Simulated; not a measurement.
# Charge state −1 of In_Zn in ZnS (F-43m), part 2 of 2

How does the lattice of ZnS (F-43m) respond to In_Zn at charge −1, and which states lie at the filling edge? The model is a cell of 54 host atoms with 1 Zn taken out and 1 In put in.

Plane-wave PAW DFT, r2SCAN; relaxation and single points of a defect supercell at fixed charge in a uniform background.

So far: The starting structure; Geometry, r2SCAN.

## Step 3: Single point

Level of this step: plane-wave PAW DFT, r2SCAN; single point of a charged defect supercell on the structure relaxed with r2SCAN; PAW set soft_1.

The relaxed structure is kept and the sampling changed to a 2×2×2 shifted mesh. This run also reports how far each state near the gap is spread.

The sampling is now a 2×2×2 shifted mesh.

The input, qm1.point/input.yaml:

```yaml
crystal:
  checkpoint: "../qm1.relax.run"
  host: checkpoint
total_charge: -1
basis:
  ecutwfc: 500
  xc_grid: 2
hamiltonian:
  xc: r2scan
  pseudopotentials: { kind: paw, paw: { folder: soft_1 } }
kpoints:
  mp_grid: { grid: [2, 2, 2], shift: [0.5, 0.5, 0.5] }
scf:
  occupations: { method: fermi_dirac, width: 0.01 }
  max_iter: 60
output:
  forces: true
  eigenvalues: true
  charged_corrections:
    epsilon: 6.09
    static_epsilon: 9.21
    defect_position: [0.666667, 0.333333, 0.666667]
  eigenstates: { localisation: true }
  populations: true
  band_densities: [{ bands: [v1, v1] }, { bands: [c1, c1] }]
  write_density: true
  write_potential: true
  volumetric_format: npy
checkpoint:
  read: "../qm1.relax.run"
  write: "../qm1.point.run"
  compress: false
  write_wavefunctions: false
  write_every: 100000
```

Run with:

```console
> dft run input.yaml --threads 4 --pin off --max-ram 15073MiB --backend cpu --events-out ev --progress --plain --runs-dir out
```

Numbers of over 12 decimals in the logs are rounded to 6 here.

What it wrote:

```text
[...]
crystal.checkpoint: the structure is that of <dir>, a `relax` run, at its step 11: its result, under r2scan at a charge of -1 e; 54 atoms read, 0 with a starting moment; crystal.structure_sha256 for this input is
[...]
Crystal: 54 atoms, lattice volume = 1057.178 Å³
Basis set: ecut = 500 eV, 26813 PW (Γ), exchange–correlation on 180×180×180 points (8 copies of the dense FFT grid, shifted against one another)
Bands: 298, of which v1, the nominal top of the filled ones, is band 244 counted from 1 (243 counted from 0)
Symmetry: 1 space group operations
[...]
k-points: 4 of 8 (time reversal used)
[...]
SCF iter   8: F=-116578.738084 eV  HF=-116578.738084 eV  |F-HF|=4.37e-8  |Δ(HF+E_count)|=   2.14e-8  Δρ=2.31e-6  dr2=3.74e-8  dr2_τ=6.63e-10  ethr=2.05e-11  ⟨swp⟩=18.5  Hψ=11923  notcnv=0
SCF 1 converged in 8 iterations: F = -116578.738084 eV  dr2 = 3.74e-8
[...]
SCF converged after 8 iterations
Free energy (F): -116578.738084 eV
[...]
Internal energy: -116578.738084 eV  (E = F + TS)
E sigma→0 (E₀):  -116578.738084 eV
Fermi energy:    8.479596 eV
[...]
--- Forces (eV/Å), atoms counted from 1 ---
  atom   1  Zn     0.03310140     0.01496473     0.03318040
  atom   2  S      0.02208969    -0.01724571     0.02177921
  [... 8 atoms left out ...]
  atom  11  Zn     0.05482079     0.00464200     0.00606232
  [... 10 atoms left out ...]
  atom  22  S     -0.05642361    -0.05627798    -0.05680784
  [... 1 atom left out ...]
  atom  24  S     -0.06495790    -0.06589143    -0.18569748
  [... 3 atoms left out ...]
  atom  28  S     -0.06556361    -0.18581849    -0.06580637
  atom  29  Zn     0.02672711     0.03381910     0.03328688
  [... 10 atoms left out ...]
  atom  40  S     -0.18662390    -0.06559082    -0.06570339
  atom  41  Zn     0.03415459     0.02661569     0.03336733
  [... 1 atom left out ...]
  atom  43  Zn     0.00612343     0.00610823     0.05475010
  [... 1 atom left out ...]
  atom  45  Zn     0.03355761     0.03338238     0.02557472
  [... 1 atom left out ...]
  atom  47  In     0.09721187     0.09661501     0.09385343
  [... 7 atoms left out ...]
  max |Σ_I F_I| component: 3.32e-4 eV/Å
--- Charged-cell corrections in eV (Makov–Payne, q = -1.000 e, ε = 6.090 of the electrons, 9.210 with the ions) ---
[...]
E_corr1          = +0.335193  (monopole, q²α_M/2εL)
  F Makov-Payne    = n/a  (the rows are of the electrons' constant alone; dft place-levels tells what screens the charge)
[...]
--- Band table (eV) ---
[...]
[... further k-points left out ...]
--- Löwdin populations: 54 sites ---
  site symbol       q [e]
     0     Zn     10.6779
     1      S      7.1344
  [... 8 atoms left out ...]
    10     Zn     10.6599
  [... 10 atoms left out ...]
    21      S      7.0049
  [... 1 atom left out ...]
    23      S      6.9784
  [... 3 atoms left out ...]
    27      S      6.9785
    28     Zn     10.6847
  [... 10 atoms left out ...]
    39      S      6.9784
    40     Zn     10.6847
  [... 1 atom left out ...]
    42     Zn     10.6600
  [... 1 atom left out ...]
    44     Zn     10.6847
  [... 1 atom left out ...]
    46     In     13.2451
  [... 7 atoms left out ...]
  spilling = 0.010587 (of n_electrons = 488.000000)
--- Band densities, each state counted as filled ---
  window                                       electrons  max residual (eV)  cut levels
  bands: [v1, v1]                               2.000000             3.0e-9           0
  bands: [c1, c1]                               2.000000             2.7e-4           0
```

Run time: 3.2 min. Hardware: 4 threads of Arm Neoverse V2, shared host; peak memory 7.2 GiB.

Under r2SCAN at a 2×2×2 shifted mesh the largest force component on this structure is 0.19 eV/Å, so it isn't at rest in these settings.

From eigenstates.tsv, first k-point; energies on the run's zero. The participation number counts the atoms that a state is spread over, of 54; bands count from 0.

| spin | band | energy (eV) | occupation | participation | largest share on | share |
| --- | --- | --- | --- | --- | --- | --- |
| both | 238 | 5.216 | 2.00 | 20.4 | S22 | 0.16 |
| both | 239 | 5.295 | 2.00 | 32.8 | S40 | 0.08 |
| both | 240 | 5.295 | 2.00 | 32.8 | S28 | 0.09 |
| both | 241 | 5.703 | 2.00 | 29.4 | S2 | 0.08 |
| both | 242 | 5.703 | 2.00 | 29.3 | S28 | 0.09 |
| both | 243 | 7.710 | 2.00 | 6.4 | In47 | 0.34 |
| both | 244 | 8.906 | 0.00 | 51.4 | Zn3 | 0.03 |
| both | 245 | 9.515 | 0.00 | 46.3 | In47 | 0.05 |
| both | 246 | 9.662 | 0.00 | 44.9 | Zn21 | 0.05 |
| both | 247 | 9.857 | 0.00 | 49.8 | Zn43 | 0.03 |
| both | 248 | 9.857 | 0.00 | 49.8 | Zn51 | 0.03 |

Under r2SCAN at the first k-point of a 2×2×2 shifted mesh, the highest filled state is spread over 6 of 54 atoms, and the lowest empty one, 1.20 eV above it, is spread over 51 of 54 atoms.

Löwdin populations of the atoms near the centre, and their excess over far atoms of the same element, which can also hold differences between inequivalent host sites (the log counts sites from 0):

| atom | distance from the centre (Å) | electrons | excess |
| --- | --- | --- | --- |
| In47 | 1.01 | 13.245 | - |
| S22 | 2.06 | 7.005 | -0.135 |
| S24 | 2.74 | 6.978 | -0.161 |
| S40 | 2.74 | 6.978 | -0.161 |
| S28 | 2.74 | 6.978 | -0.161 |
| Zn41 | 3.69 | 10.685 | 0.006 |
| Zn29 | 3.69 | 10.685 | 0.006 |
| Zn45 | 3.69 | 10.685 | 0.006 |

Smooth density of the highest filled band in the ac plane at fractional y = 0.333, through the centre, with atoms of Zn and In within 0.45 Å of it.

Values in units of 1e-2 Å⁻³, 13 rows by 16 columns, each cell a mean:
```
0.2 0.0 0.0 0.0 0.0 0.4 0.1 0.3 1.4 0.6 0.4 0.4 0.1 0.2 0.1 0.1
0.0 0.0 0.0 0.0 0.0 0.0 0.0 0.3 1.6 0.9 0.9 2.1 0.9 0.3 0.5 0.1
0.0 0.0 0.0 0.0 0.0 0.0 0.0 0.0 0.1 0.5 3.6 7.8 6.8 1.8 0.2 0.1
0.2 0.0 0.0 0.0 0.0 0.0 0.0 0.0 0.0 0.5 2.1 1.6 8.0 5.3 0.9 0.3
1.6 0.2 0.0 0.0 0.0 0.1 0.0 0.0 0.1 0.1 0.7 1.6 3.5 2.3 0.4 0.5
0.0 0.0 0.0 0.0 0.0 0.0 0.0 0.0 0.0 0.1 0.1 0.2 0.3 0.4 1.8 0.8
0.0 0.0 0.0 0.0 0.0 0.0 0.0 0.0 0.0 0.0 0.0 0.0 0.0 0.3 1.2 0.7
0.1 0.1 0.0 0.0 0.0 0.0 0.0 0.0 0.0 0.0 0.0 0.0 0.0 0.0 0.0 0.1
0.8 0.1 0.2 0.1 0.0 0.1 0.0 0.0 0.0 0.0 0.1 0.0 0.0 0.0 0.0 0.4
0.2 0.1 0.2 0.2 0.0 0.0 0.0 0.0 0.0 0.0 0.0 0.0 0.0 0.0 0.0 0.0
0.0 0.0 0.1 0.2 0.3 0.1 0.0 0.0 0.0 0.0 0.0 0.0 0.0 0.0 0.1 0.0
0.0 0.0 0.0 0.0 0.1 0.2 0.1 0.0 0.0 0.1 0.1 0.0 0.0 0.0 0.0 0.0
0.1 0.0 0.0 0.0 0.3 0.8 0.1 0.0 0.0 0.1 1.5 0.2 0.0 0.0 0.1 0.2
```
Columns run along a (11.4 Å), rows up along c (11.4 Å). Atoms in or near the plane, at fractional coordinates: Zn at (0.00, 0.00), Zn at (0.00, 0.32), Zn at (0.00, 0.66), Zn at (0.32, 0.00), Zn at (0.33, 0.33), Zn at (0.35, 0.66), Zn at (0.66, 0.00), Zn at (0.66, 0.35), In at (0.70, 0.70).

Smooth density of the lowest empty band in the ac plane at fractional y = 0.333, through the centre, with atoms of Zn and In within 0.45 Å of it.

Ten steps, logarithmic in the rise over the least value, from '0' (0.02 × 1e-2 Å⁻³) to '9' (1.18 × 1e-2 Å⁻³), each cell a mean:
```
87665555668755433334477554444446
56654565346666433443345542355434
56653577634666542344334443466644
55553356643566542013334444456544
55554312234556554334444444444334
66655443345666655566654445444445
67765445655676655567875344444455
97765444668866655457887544433458
88765443456875556645688765433345
56664566435666536764467775234434
56665577633677644777545654104543
45565567641467654467655555312333
44555555533566766534555555554333
44455566666666677765566666666554
55444467766677666776676766566655
85532235669866544566797665445657
97542222457866532235566553333457
66653455335676546654456541465446
77775456533566656776445540367655
67877544541356555666444443246655
67787765321245555544555554433445
77788877644444556666676665555566
78877787656554455666777766556666
97776677679755444455797665555558
```
Columns run along a (11.4 Å), rows up along c (11.4 Å). Atoms in or near the plane, at fractional coordinates: Zn at (0.00, 0.00), Zn at (0.00, 0.32), Zn at (0.00, 0.66), Zn at (0.32, 0.00), Zn at (0.33, 0.33), Zn at (0.35, 0.66), Zn at (0.66, 0.00), Zn at (0.66, 0.35), In at (0.70, 0.70).

Valence density in the ac plane at fractional y = 0.333, through the centre, with atoms of Zn and In within 0.45 Å of it. It is the smooth field of the valence electrons, not physical close to the nuclei.

Values in e/Å³, 13 rows by 16 columns, each cell a mean:
```
 8  1  0  0  1  6  1  0  0  0  4  4  0  0  0  2
 0  0  0  1  1  0  0  0  0  0  0  0  0  0  1  0
 0  0  0  0  0  0  0  0  0  0  1  1  0  0  0  0
 2  0  0  0  1  4  0  0  0  0  2  5  2  0  0  3
15  1  0  0  1 15  5  0  0  0  0  1  1  0  0  5
 1  0  0  1  1  0  1  0  1  1  0  0  0  0  0  0
 0  0  0  0  1  0  0  0  0  1  0  0  0  0  0  0
 0  0  0  0  1  1  0  0  0  1  3  0  0  0  0  1
14  1  0  0  2 18  2  0  0  1 16  6  0  0  0  7
 4  1  0  1  0  2  1  0  1  1  1  1  0  1  1  1
 0  0  0  1  1  0  0  0  0  1  0  0  0  0  1  0
 0  0  0  0  1  0  0  0  0  0  0  0  0  0  0  0
 7  0  0  0  5 13  1  0  0  1 14  3  0  0  0  8
```
Columns run along a (11.4 Å), rows up along c (11.4 Å). Atoms in or near the plane, at fractional coordinates: Zn at (0.00, 0.00), Zn at (0.00, 0.32), Zn at (0.00, 0.66), Zn at (0.32, 0.00), Zn at (0.33, 0.33), Zn at (0.35, 0.66), Zn at (0.66, 0.00), Zn at (0.66, 0.35), In at (0.70, 0.70).

From the caveats of place-levels on the r2SCAN run of this state at a 2×2×2 shifted mesh, each cut to its opening words:

- charge −1: its alignment with the host at atomic sites is doubtful: the mean over the far sites moves by +0.1463 eV from their farther parts to their nearer, more than [...]

## Step 4: What came out

```yaml
charge: −1
total_moment: none, the run has no spin polarisation
energy_gained_in_the_first_finished_relaxation_of_this_state_as_set_up: 2.00 eV, from the randomly displaced start
largest_displacement_from_the_ideal_sites: 1.01 Å
neighbours_of_in47: S 2.63, S 2.63, S 2.63, Zn 3.06, Zn 3.06, Zn 3.06, S 3.07 Å
move_of_in47_off_its_site: 1.01 Å
highest_filled_state_at_the_first_k_point: spread over 6 of 54 atoms
lowest_empty_state_at_the_first_k_point: 1.20 eV above it, spread over 51 of 54 atoms
```

In words: At charge −1 the cell relaxes by 2.00 eV from its start (a figure that depends in part on that start) in its first finished relaxation; after the last one (r2SCAN) atoms stand up to 1.01 Å from the ideal sites; at the first k-point the highest filled state is spread over 6 of 54 atoms and the lowest empty one lies 1.20 eV above it. place-levels (r2SCAN) holds charge −1 at 0 μB, and puts (0/−1) at 2.84 eV above the valence top, with a gap of 2.70 eV. The energy fell by 1.997 eV from the randomly displaced start; against the sites as typed, In47 ends farthest off, by 1.01 Å. In47 ends 1.01 Å from where it was put, so the defect's name tells the start alone. Against a neutral run at the same places, place-levels reads the difference in charge as narrow (1.32 Å where it is widest against the cell, wide from 1.62 Å); the carrier so read can be that of either run. Limits: r2SCAN makes the gap too small and tends to spread out bound carriers; spin–orbit coupling, which can matter with heavy atoms, is left out; force components of up to 0.19 eV/Å remain in a run at the final settings.

[Logs are printed without paths, hosts, clocks, repeated set-up lines and the standing remarks that a program may print on its own settings, such as how far it seeks lower states.]

[Hosts, paths, dates, database ids (printed as entryN), source tags and the programs' standing remarks are cut or masked in the printed files.]

[A defect's name tells the site on which it was built; relaxed atoms can leave that site.]

[For some hosts the program warned that the k-mesh of the response run may be too coarse for force constants and the static dielectric constant; such warnings are not shown here.]
